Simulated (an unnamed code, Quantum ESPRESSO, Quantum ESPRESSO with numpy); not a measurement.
# Quantum ESPRESSO and the unnamed code on the carriers of NaYS2, part 2 of 3

Aim: do two plane-wave programs agree on the gap, masses and deformation potentials of NaYS2?

Quantum ESPRESSO 7.5 and the unnamed code; DFT LDA, scalar-relativistic, plane waves, PseudoDojo norm-conserving pseudopotentials.

So far. Step 2 (Ground state, Quantum ESPRESSO): At this level the gap is 2.13 eV on the k-mesh of the self-consistent run, which can miss the band edges.

## 3. Bands over the whole zone, Quantum ESPRESSO

A mesh of 12×12×12 points at fixed density shows where the extrema lie and feeds the interpolation.

Input file nscf.in:

```
 &control
  verbosity = 'high'
    calculation='nscf',
    prefix='x',
    outdir='./tmp',
    pseudo_dir='./pseudo',
 /
 &system
  nbnd = 26
    ibrav=0,
    nat=4,
    ntyp=3,
    ecutwfc=88.0,
    occupations='fixed',
 /
 &electrons
  diago_full_acc = .true.
  diago_thr_init = 1.0d-9
    conv_thr=1.0d-12,
    mixing_beta=0.7,
    electron_maxstep=100,
 /
ATOMIC_SPECIES
 Na     22.9898  Na.upf
 Y      88.9058  Y.upf
 S      32.0600  S.upf
CELL_PARAMETERS angstrom
     1.980199998    1.143269002    6.622333000
    -1.980199998    1.143269002    6.622333000
     0.000000000   -2.286538004    6.622333000
ATOMIC_POSITIONS crystal
 Na     0.000000000   0.000000000   0.000000000
 Y      0.500000000   0.500000000   0.500000000
 S      0.242600000   0.242600000   0.242600000
 S      0.757400000   0.757400000   0.757400000
K_POINTS automatic
 12 12 12 0 0 0
```

The run is started by

```console
> OMP_NUM_THREADS=1 mpirun -n 4 pw.x -nk 4 -in nscf.in > nscf.out
```

What it wrote:

```text
[banner, memory and clock lines left out]
Program PWSCF v.7.5

     Atomic positions and unit cell read from directory:
     ./tmp/x.save/

     Message from routine setup:
     using ibrav=0 with symmetry is DISCOURAGED, use correct ibrav instead

     G-vector sticks info

     bravais-lattice index     =            0
     lattice parameter (alat)  =      13.2394  a.u.
     unit-cell volume          =     607.0387 (a.u.)^3
     number of atoms/cell      =            4
     number of atomic types    =            3
     number of electrons       =        32.00
     number of Kohn-Sham states=           26
     kinetic-energy cutoff     =      88.0000  Ry
     charge density cutoff     =     352.0000  Ry
     Exchange-correlation= SLA  PW   NOGX NOGC
                           (   1   4   0   0   0   0   0)

     celldm(1)=  13.239356  celldm(2)=   0.000000  celldm(3)=   0.000000
     celldm(4)=   0.000000  celldm(5)=   0.000000  celldm(6)=   0.000000

     crystal axes: (cart. coord. in units of alat)
               a(1) = (   0.282645   0.163185   0.945242 )
               a(2) = (  -0.282645   0.163185   0.945242 )
               a(3) = (   0.000000  -0.326370   0.945242 )

     reciprocal axes: (cart. coord. in units 2 pi/alat)
               b(1) = (  1.769004  1.021335  0.352643 )
               b(2) = ( -1.769004  1.021335  0.352643 )
               b(3) = (  0.000000 -2.042670  0.352643 )

     PseudoPot. # 1 for Na read from file:
     ./pseudo/Na.upf
     Pseudo is Norm-conserving, Zval =  9.0
     Using radial grid of 1968 points,  4 beta functions with:
                l(1) =   0
                l(2) =   0
                l(3) =   1
                l(4) =   1

     PseudoPot. # 2 for Y  read from file:
     ./pseudo/Y.upf
     Pseudo is Norm-conserving + core correction, Zval = 11.0
     Using radial grid of 1724 points,  6 beta functions with:
                l(1) =   0
                l(2) =   0
                l(3) =   1
                l(4) =   1
                l(5) =   2
                l(6) =   2

     PseudoPot. # 3 for S  read from file:
     ./pseudo/S.upf
     Pseudo is Norm-conserving + core correction, Zval =  6.0
     Using radial grid of 1132 points,  6 beta functions with:
                l(1) =   0
                l(2) =   0
                l(3) =   1
                l(4) =   1
                l(5) =   2
                l(6) =   2

     atomic species   valence    mass     pseudopotential
     Na                9.00    22.98980     Na( 1.00)
     Y                11.00    88.90580     Y ( 1.00)
     S                 6.00    32.06000     S ( 1.00)

     12 Sym. Ops., with inversion, found

   Cartesian axes

     site n.     atom                  positions (alat units)
         1        Na     tau(   1) = (   0.0000000   0.0000000   0.0000000  )
         2        Y      tau(   2) = (   0.0000000   0.0000000   1.4178631  )
         3        S      tau(   3) = (   0.0000000  -0.0000000   0.6879472  )
         4        S      tau(   4) = (  -0.0000000  -0.0000000   2.1477790  )

   Crystallographic axes

     site n.     atom                  positions (cryst. coord.)
         1        Na     tau(   1) = (  0.0000000  0.0000000  0.0000000  )
         2        Y      tau(   2) = (  0.5000000  0.5000000  0.5000000  )
         3        S      tau(   3) = (  0.2426000  0.2426000  0.2426000  )
         4        S      tau(   4) = (  0.7574000  0.7574000  0.7574000  )

     number of k points=   189
                       cart. coord. in units 2pi/alat
        k(    1) = (   0.0000000   0.0000000   0.0000000), wk =   0.0011574
        k(    2) = (   0.0000000  -0.1702225   0.0293869), wk =   0.0069444
        k(    3) = (   0.0000000  -0.3404451   0.0587739), wk =   0.0069444
        k(    4) = (   0.0000000  -0.5106676   0.0881608), wk =   0.0069444
        k(    5) = (   0.0000000  -0.6808901   0.1175478), wk =   0.0069444
        k(    6) = (   0.0000000  -0.8511127   0.1469347), wk =   0.0069444
        [...]

                       cryst. coord.
        k(    1) = (   0.0000000   0.0000000   0.0000000), wk =   0.0011574
        k(    2) = (  -0.0000000  -0.0000000   0.0833333), wk =   0.0069444
        k(    3) = (  -0.0000000  -0.0000000   0.1666667), wk =   0.0069444
        k(    4) = (  -0.0000000  -0.0000000   0.2500000), wk =   0.0069444
        k(    5) = (  -0.0000000  -0.0000000   0.3333333), wk =   0.0069444
        k(    6) = (  -0.0000000  -0.0000000   0.4166667), wk =   0.0069444
        [...]

     Dense  grid:    67803 G-vectors     FFT dimensions: (  80,  80,  80)

     The potential is recalculated from file :
     ./tmp/x.save/charge-density

     Starting wfcs are   23 randomized atomic wfcs +    3 random wfcs

     Band Structure Calculation
     Davidson diagonalization with overlap

     Computing kpt #:     1  of    48 on this pool

     Computing kpt #:     2  of    48 on this pool

     Computing kpt #:     3  of    48 on this pool

     Computing kpt #:     4  of    48 on this pool

     Computing kpt #:     5  of    48 on this pool

     Computing kpt #:     6  of    48 on this pool

     Computing kpt #:     7  of    48 on this pool

     Computing kpt #:     8  of    48 on this pool

     Computing kpt #:     9  of    48 on this pool

     Computing kpt #:    10  of    48 on this pool

     Computing kpt #:    11  of    48 on this pool

     Computing kpt #:    12  of    48 on this pool

     Computing kpt #:    13  of    48 on this pool

     Computing kpt #:    14  of    48 on this pool

     Computing kpt #:    15  of    48 on this pool

     Computing kpt #:    16  of    48 on this pool

[...]
Computing kpt #:    41  of    48 on this pool

     Computing kpt #:    42  of    48 on this pool

     Computing kpt #:    43  of    48 on this pool

     Computing kpt #:    44  of    48 on this pool

     Computing kpt #:    45  of    48 on this pool

     Computing kpt #:    46  of    48 on this pool

     Computing kpt #:    47  of    48 on this pool

     Computing kpt #:    48  of    48 on this pool

     ethr =  1.00E-09,  avg # of iterations = 33.1

     End of band structure calculation

          k = 0.0000 0.0000 0.0000 (  8461 PWs)   bands (ev):

   -44.3107 -35.7590 -16.8271 -16.8163 -16.8163 -15.8892 -15.7271 -15.7271
    -6.0149  -5.0540   2.1250   3.8730   3.8730   5.3422   5.4975   5.4975
     8.8525   8.8525   9.2730   9.3797  10.7764  11.2365  11.2365  14.2900
    14.2900  14.6523

          k = 0.0000-0.1702 0.0294 (  8459 PWs)   bands (ev):

   -44.3106 -35.7580 -16.8267 -16.8175 -16.8165 -15.8852 -15.7443 -15.7305
    -5.9607  -5.0665   2.2088   3.7605   3.8942   5.1608   5.3790   5.4050
     8.8089   9.0042   9.3177   9.7019  10.5859  11.2171  11.6780  13.9937
    14.5111  14.7002

          k = 0.0000-0.3404 0.0588 (  8449 PWs)   bands (ev):

   -44.3105 -35.7554 -16.8255 -16.8211 -16.8173 -15.8743 -15.7907 -15.7399
    -5.8122  -5.0975   2.4390   3.5421   3.9442   4.4361   5.1948   5.3553
     8.6472   9.3782   9.4662  10.2254  10.8144  11.2150  12.2426  13.8233
    14.4209  15.1084

          k = 0.0000-0.5107 0.0882 (  8449 PWs)   bands (ev):

   -44.3103 -35.7518 -16.8260 -16.8238 -16.8184 -15.8636 -15.8485 -15.7526
    -5.6120  -5.1277   2.7290   3.4023   3.6804   3.9868   4.9870   5.1281
     8.4370   9.7682   9.8240  10.4836  11.3078  11.6419  12.3401  13.9089
    14.2891  15.2847

     [... levels at further points cut ...]
          k = 0.0000 0.0000-0.5290 (  8468 PWs)   bands (ev):

   -44.3107 -35.7590 -16.8254 -16.8162 -16.8162 -15.8920 -15.7271 -15.7271
    -5.8587  -5.2593   2.9939   3.9052   3.9271   3.9271   5.3872   5.3872
     8.8935   8.8935   9.0653  10.9625  11.3341  11.3341  11.6031  12.1437
    14.4804  14.4804

     highest occupied, lowest unoccupied level (ev):     5.4975    7.6019

     XML data file, pseudopotentials, collected wavefunctions
```

This step gave:

* gap on the band mesh: 2.104 eV

## 4. Effective masses, Quantum ESPRESSO

The curvature is taken from levels at small steps around each extremum, in 13 directions and at two step lengths.

bands.in, as its differences from nscf.in of step 3:

```diff
@@ -2,3 +2,3 @@
   verbosity = 'high'
-    calculation='nscf',
+    calculation='bands',
     prefix='x',
@@ -35,3 +35,12 @@
  S      0.757400000   0.757400000   0.757400000
-K_POINTS automatic
- 12 12 12 0 0 0
+K_POINTS crystal
+ 106
+   0.000000000 -0.500000000 -0.500000000 1
+   0.012606345 -0.512606345 -0.500000000 1
+   0.007278277 -0.492721723 -0.514556553 1
+   0.042159081 -0.457840919 -0.457840919 1
+   0.014060551 -0.503767513 -0.510293037 1
+   0.003767513 -0.514060551 -0.489706963 1
+   0.038725004 -0.479103060 -0.470189028 1
+  -0.020896940 -0.538725004 -0.529810972 1
+      [... 98 more points cut here ...]
```

The run is started by

```console
> OMP_NUM_THREADS=1 mpirun -n 4 pw.x -nk 4 -in bands.in > bands.out
```

What it wrote:

```text
[banner, memory and clock lines left out]
Program PWSCF v.7.5

     Atomic positions and unit cell read from directory:
     ./tmp/x.save/

     Message from routine setup:
     using ibrav=0 with symmetry is DISCOURAGED, use correct ibrav instead

     G-vector sticks info

     bravais-lattice index     =            0
     lattice parameter (alat)  =      13.2394  a.u.
     unit-cell volume          =     607.0387 (a.u.)^3
     number of atoms/cell      =            4
     number of atomic types    =            3
     number of electrons       =        32.00
     number of Kohn-Sham states=           26
     kinetic-energy cutoff     =      88.0000  Ry
     charge density cutoff     =     352.0000  Ry
     Exchange-correlation= SLA  PW   NOGX NOGC
                           (   1   4   0   0   0   0   0)

     celldm(1)=  13.239356  celldm(2)=   0.000000  celldm(3)=   0.000000
     celldm(4)=   0.000000  celldm(5)=   0.000000  celldm(6)=   0.000000

     crystal axes: (cart. coord. in units of alat)
               a(1) = (   0.282645   0.163185   0.945242 )
               a(2) = (  -0.282645   0.163185   0.945242 )
               a(3) = (   0.000000  -0.326370   0.945242 )

     reciprocal axes: (cart. coord. in units 2 pi/alat)
               b(1) = (  1.769004  1.021335  0.352643 )
               b(2) = ( -1.769004  1.021335  0.352643 )
               b(3) = (  0.000000 -2.042670  0.352643 )

     PseudoPot. # 1 for Na read from file:
     ./pseudo/Na.upf
     Pseudo is Norm-conserving, Zval =  9.0
     Using radial grid of 1968 points,  4 beta functions with:
                l(1) =   0
                l(2) =   0
                l(3) =   1
                l(4) =   1

     PseudoPot. # 2 for Y  read from file:
     ./pseudo/Y.upf
     Pseudo is Norm-conserving + core correction, Zval = 11.0
     Using radial grid of 1724 points,  6 beta functions with:
                l(1) =   0
                l(2) =   0
                l(3) =   1
                l(4) =   1
                l(5) =   2
                l(6) =   2

     PseudoPot. # 3 for S  read from file:
     ./pseudo/S.upf
     Pseudo is Norm-conserving + core correction, Zval =  6.0
     Using radial grid of 1132 points,  6 beta functions with:
                l(1) =   0
                l(2) =   0
                l(3) =   1
                l(4) =   1
                l(5) =   2
                l(6) =   2

     atomic species   valence    mass     pseudopotential
     Na                9.00    22.98980     Na( 1.00)
     Y                11.00    88.90580     Y ( 1.00)
     S                 6.00    32.06000     S ( 1.00)

     12 Sym. Ops., with inversion, found

   Cartesian axes

     site n.     atom                  positions (alat units)
         1        Na     tau(   1) = (   0.0000000   0.0000000   0.0000000  )
         2        Y      tau(   2) = (   0.0000000   0.0000000   1.4178631  )
         3        S      tau(   3) = (   0.0000000  -0.0000000   0.6879472  )
         4        S      tau(   4) = (  -0.0000000  -0.0000000   2.1477790  )

   Crystallographic axes

     site n.     atom                  positions (cryst. coord.)
         1        Na     tau(   1) = (  0.0000000  0.0000000  0.0000000  )
         2        Y      tau(   2) = (  0.5000000  0.5000000  0.5000000  )
         3        S      tau(   3) = (  0.2426000  0.2426000  0.2426000  )
         4        S      tau(   4) = (  0.7574000  0.7574000  0.7574000  )

     number of k points=   106
                       cart. coord. in units 2pi/alat
        k(    1) = (   0.8845022   0.5106676  -0.3526434), wk =   0.0188679
        k(    2) = (   0.9291036   0.5106676  -0.3526434), wk =   0.0188679
        k(    3) = (   0.8845022   0.5552690  -0.3526434), wk =   0.0188679
        k(    4) = (   0.8845022   0.5106676  -0.3080420), wk =   0.0188679
        k(    5) = (   0.9160402   0.5422055  -0.3526434), wk =   0.0188679
        k(    6) = (   0.9160402   0.4791297  -0.3526434), wk =   0.0188679
        [...]

                       cryst. coord.
        k(    1) = (  -0.0000000  -0.5000000  -0.5000000), wk =   0.0188679
        k(    2) = (   0.0126063  -0.5126063  -0.5000000), wk =   0.0188679
        k(    3) = (   0.0072783  -0.4927217  -0.5145566), wk =   0.0188679
        k(    4) = (   0.0421591  -0.4578409  -0.4578409), wk =   0.0188679
        k(    5) = (   0.0140606  -0.5037675  -0.5102930), wk =   0.0188679
        k(    6) = (   0.0037675  -0.5140606  -0.4897070), wk =   0.0188679
        [...]

     Dense  grid:    67803 G-vectors     FFT dimensions: (  80,  80,  80)

     The potential is recalculated from file :
     ./tmp/x.save/charge-density

     Starting wfcs are   23 randomized atomic wfcs +    3 random wfcs

     Band Structure Calculation
     Davidson diagonalization with overlap

     Computing kpt #:     1  of    27 on this pool

     Computing kpt #:     2  of    27 on this pool

     Computing kpt #:     3  of    27 on this pool

     Computing kpt #:     4  of    27 on this pool

     Computing kpt #:     5  of    27 on this pool

     Computing kpt #:     6  of    27 on this pool

     Computing kpt #:     7  of    27 on this pool

     Computing kpt #:     8  of    27 on this pool

     Computing kpt #:     9  of    27 on this pool

     Computing kpt #:    10  of    27 on this pool

     Computing kpt #:    11  of    27 on this pool

     Computing kpt #:    12  of    27 on this pool

     Computing kpt #:    13  of    27 on this pool

     Computing kpt #:    14  of    27 on this pool

     Computing kpt #:    15  of    27 on this pool

     Computing kpt #:    16  of    27 on this pool

[...]
Computing kpt #:    20  of    27 on this pool

     Computing kpt #:    21  of    27 on this pool

     Computing kpt #:    22  of    27 on this pool

     Computing kpt #:    23  of    27 on this pool

     Computing kpt #:    24  of    27 on this pool

     Computing kpt #:    25  of    27 on this pool

     Computing kpt #:    26  of    27 on this pool

     Computing kpt #:    27  of    27 on this pool

     ethr =  1.00E-09,  avg # of iterations = 26.6

     End of band structure calculation

          k = 0.8845 0.5107-0.3526 (  8474 PWs)   bands (ev):

   -44.3100 -35.7446 -16.8360 -16.8213 -16.8207 -15.9748 -15.8261 -15.7778
    -5.3381  -5.0213   2.0721   3.1503   4.0352   4.2116   4.6256   4.6743
     7.6019  10.5671  10.5706  10.7023  11.1519  12.0192  12.9022  13.8448
    14.1415  14.8432

          k = 0.9291 0.5107-0.3526 (  8475 PWs)   bands (ev):

   -44.3100 -35.7446 -16.8360 -16.8213 -16.8207 -15.9738 -15.8263 -15.7779
    -5.3373  -5.0247   2.0812   3.1473   4.0336   4.2112   4.6285   4.6698
     7.6116  10.4580  10.6347  10.7349  11.1704  12.0122  12.8549  13.8896
    14.1562  14.8407

          k = 0.8845 0.5553-0.3526 (  8477 PWs)   bands (ev):

   -44.3100 -35.7446 -16.8360 -16.8213 -16.8207 -15.9741 -15.8261 -15.7785
    -5.3365  -5.0230   2.0791   3.1499   4.0287   4.2122   4.6305   4.6588
     7.6175  10.4734  10.5906  10.7775  11.1614  12.0121  12.8760  13.8743
    14.1479  14.8467

          k = 0.8845 0.5107-0.3080 (  8468 PWs)   bands (ev):

   -44.3100 -35.7446 -16.8360 -16.8213 -16.8207 -15.9748 -15.8261 -15.7778
    -5.3386  -5.0207   2.0762   3.1514   4.0332   4.2037   4.6198   4.6769
     7.6110  10.5575  10.5924  10.7020  11.1623  12.0121  12.9005  13.8280
    14.1589  14.8118

     [... levels at further points cut ...]
          k = 0.0193-0.0193-0.0193 (  8463 PWs)   bands (ev):

   -44.3107 -35.7590 -16.8271 -16.8163 -16.8163 -15.8891 -15.7275 -15.7272
    -6.0131  -5.0549   2.1288   3.8699   3.8738   5.3396   5.4876   5.4944
     8.8519   8.8570   9.2757   9.3908  10.7660  11.2365  11.2542  14.2784
    14.2960  14.6500

     XML data file, pseudopotentials, collected wavefunctions
```

Numbers from this step:

```
gap                             : 2.104 eV
least direct gap at the extrema : 2.928 eV
```

Principal masses from central differences at 0.008 and 0.03 1/Å; none where several bands meet, where no mass tensor could be fitted or where the gap at the point is too small for a parabola; 0.04 and 0.08 1/Å away from Γ, extrapolated to zero step, since the plane-wave count jumps with k. Band extrema:

```csv
band,point,k1,k2,k3,valleys in the zone,degeneracy,E - E_VBM (eV),direct gap there (eV),m1 (m_e),m2 (m_e),m3 (m_e),DOS mass of one valley (m_e),conductivity mass (m_e),non-parabolicity (1/eV)
conduction,F,0,-0.5,0.5,3,1,2.104,2.928,0.329,0.478,1.94,0.673,0.531,-
valence,Γ,0,0,0,1,2,0,3.355,-,-,-,-,-,-
```

Cartesian directions of the cell. Directional masses, by row:

```csv
band,point,branch from the edge,offset from the edge (eV),m along 100 (m_e),m along 010 (m_e),m along 001 (m_e),m along 110 (m_e),m along 101 (m_e),m along 011 (m_e),m along 111 (m_e)
conduction,F,1,0,0.63,0.391,0.665,0.811,1.13,0.606,1.59
valence,Γ,1,0,0.923,0.923,3.2,0.923,1.44,1.62,1.14
valence,Γ,2,0,0.235,0.235,3.2,0.235,0.437,0.423,0.346
```

The refined gap is 2.104 eV, 30 meV under the value on the ground-state mesh, which misses an extremum.

## 5. Transport from the interpolated bands, Quantum ESPRESSO

Boltzmann transport with one relaxation time: doping only moves the chemical potential, and τ drops out of the Seebeck and Hall coefficients.

This step: DFT LDA, scalar-relativistic, plane waves, PseudoDojo norm-conserving pseudopotentials (Quantum ESPRESSO with numpy post-processing).

This step gave:

* hole density-of-states mass at 300 K: 1.92 m_e, all valleys
* electron density-of-states mass at 300 K: 1.46 m_e, all valleys; rough where light
* gap used: 2.104 eV

Mean of the diagonal. Seebeck coefficient against n-type doping:

```csv
n-type doping (cm^-3),300 K (μV/K),600 K (μV/K),900 K (μV/K)
1.0e17,-734,-824,-880
1.0e18,-536,-626,-682
3.0e18,-442,-531,-587
1.0e19,-339,-428,-484
3.0e19,-248,-335,-390
1.0e20,-155,-236,-289
3.0e20,-87.6,-154,-202
1.0e21,-43.5,-84.8,-120
```

Mean of the diagonal. The Seebeck coefficient by p-type doping:

```csv
p-type doping (cm^-3),300 K (μV/K),600 K (μV/K),900 K (μV/K)
1.0e17,801,914,966
1.0e18,603,716,768
3.0e18,509,621,673
1.0e19,407,518,570
3.0e19,317,424,475
1.0e20,228,323,372
3.0e20,160,235,280
1.0e21,89.7,143,183
```

Settings: bands on 12×12×12 points, 1087 star functions (5 a point), sums on 81×81×81; no shift of the gap.

The thermal density-of-states mass of electrons, 1.5 mₑ, agrees with 1.4 mₑ from the curvature and the valley count.

[end of part 2 of 3]

[Launcher and loader lines and one remark on files are left out of these logs.]

[Logs are printed without paths, hosts, clocks, repeated set-up lines and the standing remarks that a program may print on its own settings, such as how far it seeks lower states.]

[Hosts, paths, dates, database ids (printed as entryN), source tags and the programs' standing remarks are cut or masked in the printed files.]
